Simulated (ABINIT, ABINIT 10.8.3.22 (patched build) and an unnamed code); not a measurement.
## Do two plane-wave codes agree on BAs (F-43m)?

Wanted: a cross-check of GW on BAs (F-43m) between programs and kinds of potentials.

Main program and level: ABINIT 10.8.3.22 (patched build) and the unnamed code; LDA and many-body steps on it, plane waves.

### Step 1. Set-up

The structure is cubic, space group F-43m (No. 216). Conventional cell: a = 4.777 Å, b = 4.777 Å, c = 4.777 Å, α = 90.00°, β = 90.00°, γ = 90.00°. Nearest to B lie 4 As at 2.07 Å. Nearest to As lie 4 B at 2.07 Å. Farther neighbours are not listed.

As a file:

```cif
data_structure
_symmetry_space_group_name_H-M 'P 1'
_symmetry_Int_Tables_number 1
_cell_length_a 3.3778
_cell_length_b 3.3778
_cell_length_c 3.3778
_cell_angle_alpha 60.000
_cell_angle_beta 60.000
_cell_angle_gamma 60.000
_cell_volume 27.25
loop_
_atom_site_label
_atom_site_type_symbol
_atom_site_fract_x
_atom_site_fract_y
_atom_site_fract_z
_atom_site_occupancy
B1 B 0.00000 0.00000 0.00000 1
As2 As 0.25000 0.25000 0.25000 1
```

The cell and positions come from the Crystallography Open Database and are kept as given unless a step says otherwise.

### Step 2. Empty states on the mesh, 4×4×4 mesh, 98 bands

This step: ABINIT 10.8.3.22 (patched build); DFT, LDA, plane waves, norm-conserving pseudopotentials.

The sums over transitions need many empty states on a uniform mesh; this step solves for them.

run.abi

```
acell 3*1.0 Angstrom
rprim 
  -0.000000000000 2.388500000000 2.388500000000
  2.388500000000 -0.000000000000 2.388500000000
  2.388500000000 2.388500000000 -0.000000000000
ntypat 2
znucl 5 33
natom 2
typat 1 2
xred 
  0.000000000000 0.000000000000 0.000000000000
  0.250000000000 0.250000000000 0.250000000000
pp_dirpath "pseudos"
pseudos "B.upf, As.upf"
ecut 34
ngkpt 4 4 4
nshiftk 1
shiftk 0 0 0
kptopt 1
chksymbreak 0
iscf -2
irdden 1
istwfk *1
nband 98
nbdbuf 8
tolwfr 1e-09
nstep 60
prtvol 0
indata_prefix "in"
outdata_prefix "out"
tmpdata_prefix "tmp"
```

Launch:

```
$ abinit run.abi > log
```

Numbers of over 12 decimals in the logs are rounded to 6 here.

Log:

```text
.Version 10.8.3.22 of ABINIT. v10.8.2 released Aug 2026.

 Symmetries : space group F-4 3 m (#216); Bravais cF (face-center cubic)
[... echo of the input left out ...]
== DATASET  1 ==================================================================
-   mpi_nproc: 1, omp_nthreads: -1 (-1 if OMP is not activated)

--- !DatasetInfo
iteration_state: {dtset: 1, }
dimensions: {natom: 2, nkpt: 8, mband: 98, nsppol: 1, nspinor: 1, nspden: 1, mpw: 1807, }
cutoff_energies: {ecut:  34.0, pawecutdg:  -1.0, }
[...]
4.11898    4.22843    4.22843    4.22843    4.27854    4.27854    4.28509    4.28509
   4.28509    4.29212    4.36360    4.36360    4.36360    4.51237    4.51349    4.51401
   4.51451    4.51985
 prteigrs : prtvol=0 or 1, do not print more k-points.

== END DATASET(S) ==============================================================
================================================================================

 -outvars: echo values of variables after computation  --------
            nband          98
             nkpt           8
          spgroup         216
 [... the other variables as echoed above ...]

 Calculation completed.
```

Run time: 33 s. Hardware: 1 MPI rank of Arm Neoverse V1, shared host; peak memory 0.08 GiB.

This step gave:

```
gap                                                           : 1.352 eV
k of the valence top                                          : 0, 0, 0
k of the conduction bottom                                    : 0.5, 0.5, 0
least direct gap                                              : 3.265 eV
k points computed                                             : 8
lowest point of the top converged band, above the valence top : 104.1148 eV
```

On this mesh the gap is 1.352 eV.

The density comes from a self-consistent run that is not shown.

### Step 3. Screening, 4×4×4 mesh, 42 bands, screening to 141.5 eV

The RPA dielectric matrix is built and inverted for each q.

This step: RPA screening on LDA, plane waves, norm-conserving pseudopotentials.

run.abi: that of step 2 with these lines changed.

```diff
@@ -20,10 +20,11 @@
 chksymbreak 0
-iscf -2
-irdden 1
 istwfk *1
-nband 98
-nbdbuf 8
-tolwfr 1e-09
-nstep 60
-prtvol 0
+occopt 1
+irdwfk 1
+optdriver 3
+nband 42
+ecuteps 5.2
+inclvkb 2
+awtr 1
+symchi 1
 indata_prefix "in"
```

Launch:

```
$ abinit run.abi > log
```

Log:

```text
.Version 10.8.3.22 of ABINIT. v10.8.2 released Aug 2026.

 Symmetries : space group F-4 3 m (#216); Bravais cF (face-center cubic)
[... echo of the input left out ...]
== DATASET  1 ==================================================================
-   mpi_nproc: 1, omp_nthreads: -1 (-1 if OMP is not activated)

--- !DatasetInfo
iteration_state: {dtset: 1, }
dimensions: {natom: 2, nkpt: 8, mband: 42, nsppol: 1, nspinor: 1, nspden: 1, mpw: 1807, }
cutoff_energies: {ecut:  34.0, pawecutdg:  -1.0, }
electrons: {nelect:   1.80000000E+01, charge:   0.00000000E+00, occopt:   1.00000000E+00, tsmear:   1.00000000E-02, }

 SCREENING: Calculation of the susceptibility and dielectric matrices

 Based on a program developped by R.W. Godby, V. Olevano, G. Onida, and L. Reining.
 Incorporated in ABINIT by V. Olevano, G.-M. Rignanese, and M. Torrent.
.Using double precision arithmetic ; gwpc =  8

[... cell and pseudopotentials left out ...]
--------------------------------------------------------------------------------

 ==== K-mesh for the wavefunctions ====
 Number of points in the irreducible wedge :     8
[... list of points left out ...]
 Together with 24 symmetry operations and time-reversal symmetry
 yields    64 points in the full Brillouin Zone.

 ==== Q-mesh for the screening function ====
 Number of points in the irreducible wedge :     8
[... list of points left out ...]
 Together with 24 symmetry operations and time-reversal symmetry
 yields    64 points in the full Brillouin Zone.

 setmesh: FFT mesh size selected  =    24x   24x   24
          total number of points  =        13824

 vcoul_init : cutoff-mode = AUXILIARY_FUNCTION
 q-points for optical limit:   1
     1)      0.000010    0.000020    0.000030

- screening: taking advantage of time-reversal symmetry
- Maximum band index for partially occupied states nbvw = 9
- Remaining bands to be divided among processors   nbcw = 33
- Number of bands treated by each node ~33

 Number of electrons calculated from density =   18.0000; Expected =   18.0000
 average of density, n =  0.097875
 r_s =    1.3461
 omega_plasma =   30.1780 [eV]

 calculating chi0 at frequencies [eV] :
  1    0.000000E+00    0.000000E+00
  2    0.000000E+00    3.017802E+01

--------------------------------------------------------------------------------
  q-point number  1        q = ( 0.000000, 0.000000, 0.000000) [r.l.u.]
--------------------------------------------------------------------------------
[... chi0 elements left out ...]
 For q-point:  0.000010 0.000020 0.000030
  dielectric constant =  14.1009
  dielectric constant without local fields =  15.4648

  Average fulfillment of the sum rule on Im[epsilon] for q-point    1 :     44.42  [%]
[... wings left out ...]
  q-point number  2        q = ( 0.250000, 0.000000, 0.000000) [r.l.u.]
--------------------------------------------------------------------------------
[... chi0 elements left out ...]
  Average fulfillment of the sum rule on Im[epsilon] for q-point    2 :     57.71  [%]

 [... 6 further q-points ...]
```

Run time: 12 s. Hardware: 1 MPI rank; peak memory 0.14 GiB.

This step gave:

* ε∞ with local fields, on this mesh, along the program's q direction: 14.10
* the same without local fields: 15.46
* plasma frequency: 30.18 eV
* plane waves in the screening matrix: 113

Local fields lower ε∞ by 9 %. On a Γ-centred mesh this coarse the value itself is usually too large, while a short band sum pulls it down.

### Step 4. ABINIT, norm-conserving, Godby-Needs plasmon pole

The self-energy is evaluated for the states that the input lists, and the levels follow from it, in one-shot runs by the linearised quasiparticle equation.

This step: G0W0 on LDA, plane waves, norm-conserving pseudopotentials.

run.abi: that of step 3 with these lines changed.

```diff
@@ -23,8 +23,17 @@
 irdwfk 1
-optdriver 3
+optdriver 4
 nband 42
+gwcalctyp 0
+ecutsigx 34
+symsigma 1
+nkptgw 2
+kptgw 
+  0.0000000000 0.0000000000 0.0000000000
+  0.5000000000 0.5000000000 0.0000000000
+bdgw 
+  7 12
+  8 11
 ecuteps 5.2
-inclvkb 2
-awtr 1
-symchi 1
+irdscr 1
+ppmodel 1
 indata_prefix "in"
```

Launch:

```
$ abinit run.abi > log
```

Log:

```text
.Version 10.8.3.22 of ABINIT. v10.8.2 released Aug 2026.

 Symmetries : space group F-4 3 m (#216); Bravais cF (face-center cubic)
[... echo of the input left out ...]
== DATASET  1 ==================================================================
-   mpi_nproc: 1, omp_nthreads: -1 (-1 if OMP is not activated)

--- !DatasetInfo
iteration_state: {dtset: 1, }
dimensions: {natom: 2, nkpt: 8, mband: 42, nsppol: 1, nspinor: 1, nspden: 1, mpw: 1807, }
cutoff_energies: {ecut:  34.0, pawecutdg:  -1.0, }
electrons: {nelect:   1.80000000E+01, charge:   0.00000000E+00, occopt:   1.00000000E+00, tsmear:   1.00000000E-02, }

 SIGMA: Calculation of the GW corrections

 Based on a program developped by R.W. Godby, V. Olevano, G. Onida, and L. Reining.
 Incorporated in ABINIT by V. Olevano, G.-M. Rignanese, and M. Torrent.
.Using double precision arithmetic ; gwpc =  8

[... cell and pseudopotentials left out ...]
--------------------------------------------------------------------------------

 ==== K-mesh for the wavefunctions ====
 Number of points in the irreducible wedge :     8
[... list of points left out ...]
 Together with 24 symmetry operations and time-reversal symmetry
 yields    64 points in the full Brillouin Zone.

 ==== Q-mesh for screening function ====
 Number of points in the irreducible wedge :     8
[... list of points left out ...]
 Together with 24 symmetry operations and time-reversal symmetry
 yields    64 points in the full Brillouin Zone.

 vcoul_init : cutoff-mode = AUXILIARY_FUNCTION
 q-points for optical limit:   1
     1)      0.000010    0.000020    0.000030
 setmesh: FFT mesh size selected  =    36x   36x   36
          total number of points  =        46656

 Number of electrons calculated from density =   18.0000; Expected =   18.0000
 average of density, n =  0.097875
 r_s =    1.3461
 omega_plasma =   30.1780 [eV]

 === KS Band Gaps ===
  >>>> For spin  1
   Minimum direct gap =   3.2646 [eV], located at k-point      :   0.0000  0.0000  0.0000
   Fundamental gap    =   1.3515 [eV], Top of valence bands at :   0.0000  0.0000  0.0000
                                       Bottom of conduction at :   0.5000  0.5000  0.0000
 SIGMA fundamental parameters:
 PLASMON POLE MODEL  1
 number of plane-waves for SigmaX                 1807
 number of plane-waves for SigmaC and W            113
 number of plane-waves for wavefunctions          1807
 number of bands                                    42
 number of independent spin polarizations            1
 number of spinorial components                      1
 number of k-points in IBZ                           8
 number of q-points in IBZ                           8
 number of symmetry operations                      24
 number of k-points in BZ                           64
 number of q-points in BZ                           64
 number of frequencies for dSigma/dE                 9
 frequency step for dSigma/dE [eV]                0.25
 number of omega for Sigma on real axis              0
 max omega for Sigma on real axis  [eV]           0.00
 zcut for avoiding poles [eV]                     0.10

 EPSILON^-1 parameters (SCR file):
 dimension of the eps^-1 matrix on file            113
 dimension of the eps^-1 matrix used               113
 number of plane-waves for wavefunctions          1807
 number of bands                                    42
 number of q-points in IBZ                           8
 number of frequencies                               2
 number of real frequencies                          1
 number of imag frequencies                          1

 matrix elements of self-energy operator (all in [eV])

 Perturbative Calculation

--- !SelfEnergy_ee
iteration_state: {dtset: 1, }
kpoint     : [   0.000,    0.000,    0.000, ]
spin       : 1
KS_gap     :    3.265
QP_gap     :    4.110
Delta_QP_KS:    0.846
data: !SigmaeeData |
     Band     E0 <VxcDFT>   SigX SigC(E0)      Z dSigC/dE  Sig(E)    E-E0       E
        7   6.440 -13.886 -15.788   1.512   0.806  -0.241 -14.200  -0.315   6.126
        8   6.440 -13.886 -15.788   1.512   0.806  -0.241 -14.200  -0.315   6.126
        9   6.440 -13.886 -15.788   1.512   0.806  -0.241 -14.200  -0.315   6.126
       10   9.705 -12.825  -8.273  -3.896   0.809  -0.237 -12.294   0.531  10.236
       11   9.705 -12.825  -8.273  -3.896   0.809  -0.237 -12.294   0.531  10.236
       12   9.705 -12.825  -8.273  -3.896   0.809  -0.237 -12.294   0.531  10.236

--- !SelfEnergy_ee
iteration_state: {dtset: 1, }
kpoint     : [   0.500,    0.500,    0.000, ]
spin       : 1
KS_gap     :    5.421
QP_gap     :    6.662
Delta_QP_KS:    1.242
data: !SigmaeeData |
     Band     E0 <VxcDFT>   SigX SigC(E0)      Z dSigC/dE  Sig(E)    E-E0       E
        8   2.371 -12.908 -16.448   2.751   0.792  -0.263 -13.533  -0.625   1.746
        9   2.371 -12.908 -16.448   2.751   0.792  -0.263 -13.533  -0.625   1.746
       10   7.792 -11.361  -6.620  -3.989   0.820  -0.220 -10.744   0.617   8.408
       11   7.889 -11.104  -6.492  -3.963   0.817  -0.224 -10.574   0.529   8.419

== END DATASET(S) ==============================================================
================================================================================

 -outvars: echo values of variables after computation  --------
           etotal      0.0000000000E+00
            nband          42
             nkpt           8
          spgroup         216
 [... the other variables as echoed above ...]

 Calculation completed.
```

Wall time 5.3 s (1 MPI rank); peak memory 0.15 GiB.

Numbers from this step:

| Item | Value |
| --- | --- |
| G0W0 gap on the points computed | 2.282 eV |
| starting gap on the mesh | 1.352 eV |
| k of the valence top | 0, 0, 0 |
| k of the conduction bottom | 0.5, 0.5, 0 |
| Z at the valence top | 0.806 |
| Z at the conduction bottom | 0.82 |
| least direct G0W0 gap on the computed points | 4.11 eV |

The gap on the mesh goes from 1.35 eV to 2.28 eV, a correction of +0.93 eV.

### Step 5. Screening, 4×4×4 mesh, 42 bands, screening to 141.5 eV

This step: RPA screening on LDA, plane waves, norm-conserving pseudopotentials.

run.abi: that of step 4 with these lines changed.

```diff
@@ -23,17 +23,14 @@
 irdwfk 1
-optdriver 4
+optdriver 3
 nband 42
-gwcalctyp 0
-ecutsigx 34
-symsigma 1
-nkptgw 2
-kptgw 
-  0.0000000000 0.0000000000 0.0000000000
-  0.5000000000 0.5000000000 0.0000000000
-bdgw 
-  7 12
-  8 11
 ecuteps 5.2
-irdscr 1
-ppmodel 1
+inclvkb 2
+awtr 1
+symchi 1
+gwcalctyp 2
+nfreqre 16
+freqremax 40 eV
+nfreqim 8
+spmeth 1
+nomegasf 120
 indata_prefix "in"
```

Launch:

```
$ abinit run.abi > log
```

Log:

```text
.Version 10.8.3.22 of ABINIT. v10.8.2 released Aug 2026.

 Symmetries : space group F-4 3 m (#216); Bravais cF (face-center cubic)
[... echo of the input left out ...]
== DATASET  1 ==================================================================
-   mpi_nproc: 1, omp_nthreads: -1 (-1 if OMP is not activated)

--- !DatasetInfo
iteration_state: {dtset: 1, }
dimensions: {natom: 2, nkpt: 8, mband: 42, nsppol: 1, nspinor: 1, nspden: 1, mpw: 1807, }
cutoff_energies: {ecut:  34.0, pawecutdg:  -1.0, }
electrons: {nelect:   1.80000000E+01, charge:   0.00000000E+00, occopt:   1.00000000E+00, tsmear:   1.00000000E-02, }

 SCREENING: Calculation of the susceptibility and dielectric matrices

 Based on a program developped by R.W. Godby, V. Olevano, G. Onida, and L. Reining.
 Incorporated in ABINIT by V. Olevano, G.-M. Rignanese, and M. Torrent.
.Using double precision arithmetic ; gwpc =  8

[... cell and pseudopotentials left out ...]
--------------------------------------------------------------------------------

 ==== K-mesh for the wavefunctions ====
 Number of points in the irreducible wedge :     8
[... list of points left out ...]
 Together with 24 symmetry operations and time-reversal symmetry
 yields    64 points in the full Brillouin Zone.

 ==== Q-mesh for the screening function ====
 Number of points in the irreducible wedge :     8
[... list of points left out ...]
 Together with 24 symmetry operations and time-reversal symmetry
 yields    64 points in the full Brillouin Zone.

 setmesh: FFT mesh size selected  =    24x   24x   24
          total number of points  =        13824

 vcoul_init : cutoff-mode = AUXILIARY_FUNCTION
 q-points for optical limit:   1
     1)      0.000010    0.000020    0.000030

- screening: taking advantage of time-reversal symmetry
- Maximum band index for partially occupied states nbvw = 9
- Remaining bands to be divided among processors   nbcw = 33
- Number of bands treated by each node ~33

 Number of electrons calculated from density =   18.0000; Expected =   18.0000
 average of density, n =  0.097875
 r_s =    1.3461
 omega_plasma =   30.1780 [eV]

 calculating chi0 at frequencies [eV] :
  1    0.000000E+00    0.000000E+00
  2    2.666667E+00    0.000000E+00
  3    5.333333E+00    0.000000E+00
[...]
23    0.000000E+00    7.685815E+01
 24    0.000000E+00    1.082171E+02

--------------------------------------------------------------------------------
  q-point number  1        q = ( 0.000000, 0.000000, 0.000000) [r.l.u.]
--------------------------------------------------------------------------------
[... chi0 elements left out ...]
  [... further frequencies ...]

 No. of calculated frequencies >  15, stop printing
 For q-point:  0.000010 0.000020 0.000030
  dielectric constant =  14.1997
  dielectric constant without local fields =  15.5796

  Average fulfillment of the sum rule on Im[epsilon] for q-point    1 :     44.42  [%]
[... wings left out ...]
  q-point number  2        q = ( 0.250000, 0.000000, 0.000000) [r.l.u.]
--------------------------------------------------------------------------------
[... chi0 elements left out ...]
  [... further frequencies ...]

 No. of calculated frequencies >  15, stop printing
  Average fulfillment of the sum rule on Im[epsilon] for q-point    2 :     57.71  [%]

 [... 6 further q-points ...]
```

The job ended after 18 s (1 MPI rank; peak memory 0.17 GiB).

Numbers from this step:

- ε∞ with local fields, on this mesh, along the program's q direction: 14.20
- the same without local fields: 15.58
- plasma frequency: 30.18 eV
- plane waves in the screening matrix: 113

(Continued in part 2 of 2.)

[Paths, hosts, dates, memory and timing lines, banners, echoed tables and standing remarks are left out of the program output.]

[Logs are printed without paths, hosts, clocks, repeated set-up lines and the standing remarks that a program may print on its own settings, such as how far it seeks lower states.]

[Runs of the session that timed out or met a known fault of the program may be left out.]

[Hosts, paths, dates, database ids (printed as entryN), source tags and the programs' standing remarks are cut or masked in the printed files.]

[G0W0 gaps are taken among the corrected bands and points alone; a level outside them can change the order at an edge.]

[Where the unnamed code stands beside ABINIT at settings called matched, ABINIT's density can come from a denser mesh and the files from another edition; pairs whose starting gaps differed by over 0.03 eV were left out, so agreement reads better than it is.]
